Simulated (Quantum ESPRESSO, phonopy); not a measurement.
# CaSe: pressure against volume, fitted and tested on a withheld row

The database entry behind the starting cell differs from later determinations by our own check (0.1 to 0.3 % short, probably kX units), so it need not match the best structure at ambient conditions.

System: CaSe, 1 Ca and 1 Se in the cell, space group Fm-3m. From the study “CaSe (Fm-3m): phonons against volume”.

Method: DFT PBE, scalar-relativistic, plane waves, GBRV ultrasoft pseudopotentials (Quantum ESPRESSO 7.5). Settings shared by all rows: cutoff 40 Ry. The q-mesh is coarse, and the expansion can converge slowly with it.

The table, with one value held back:

| volume (Å³/atom) | pressure (GPa) |
| --- | --- |
| 25.634 | 1.557 |
| 26.03 | 0.749 |
| 26.427 | 0.001 |
| 26.823 | ? |
| 27.219 | -1.333 |
| 27.748 | -2.115 |

**Question.** Fit the rows given and predict the pressure at volume = 26.823 Å³/atom.

**Law.** The bulk modulus is B = −dP/d ln V, and it changes with volume, so the pressure is fitted as a parabola in u = ln(V/26.823). In symbols, P = c0 + c1 u + c2 u², with pressure in GPa.

**Fit.** Least squares on 5 rows gives c0 = -0.69286, c1 = -45.205 and c2 = 96.8542.

| volume (Å³/atom) | u | computed | fit | computed − fit |
| --- | --- | --- | --- | --- |
| 25.634 | -0.04534 | 1.557 | 1.5558 | 0.0012 |
| 26.03 | -0.03001 | 0.749 | 0.7510 | -0.0020 |
| 26.427 | -0.014874 | 0.001 | 0.0009 | 0.0001 |
| 27.219 | 0.014656 | -1.333 | -1.3346 | 0.0016 |
| 27.748 | 0.033904 | -2.115 | -2.1142 | -0.0008 |

At V = 26.823, where u = 0, the slope gives B = −dP/d ln V = 45.2 GPa. The fit crosses zero pressure at u = -0.0149, V = 26.43 Å³/atom.

**Prediction.** At volume = 26.823 Å³/atom, u = 0, so the law predicts -0.6929 GPa. The computed value is -0.691 GPa, 0.0019 above the prediction (0.3 % of it). The row lies between fitted rows, so this is an interpolation. The miss is 1.4 times the rms residual of the fit, 0.0013.

Wall times in the study that this comes from, which may hold more runs than are used here (PBE, CaSe, cutoff 40 Ry), on shared hosts:

| program | run | atoms | k-mesh | supercell | hardware | runs | wall time |
| --- | --- | --- | --- | --- | --- | --- | --- |
| Quantum ESPRESSO's pw.x | SCF | 2 | 6×6×6 | – | 4 MPI ranks of Arm Neoverse V2 | 1 | 2.4 s |
| Quantum ESPRESSO's pw.x | cell relaxation | 2 | 8×8×8 | – | 4 MPI ranks of Arm Neoverse V2 | 1 | 18 s |
| Quantum ESPRESSO's pw.x | SCF | 2 | 8×8×8 | – | 4 MPI ranks of Arm Neoverse V2 | 6 | 3.9 to 5.7 s each |
| Quantum ESPRESSO's ph.x | phonons by linear response | 2 | 8×8×8 | – | 4 MPI ranks of Arm Neoverse V2 | 6 | 50 to 89 s each |
| Quantum ESPRESSO's pw.x | SCF | 16 in the unit cell | 3×3×3 | 2×2×2 | 2 MPI ranks of Arm Neoverse V2 | 7 | 2.5 to 3.5 min each |

Each time is that of one step. Some steps read the files of earlier runs, which need not all be listed here.

[Hosts, paths, dates, database ids (printed as entryN), source tags and the programs' standing remarks are cut or masked in the printed files.]

[A step with changed settings may run another functional than the one named; its input shows which.]
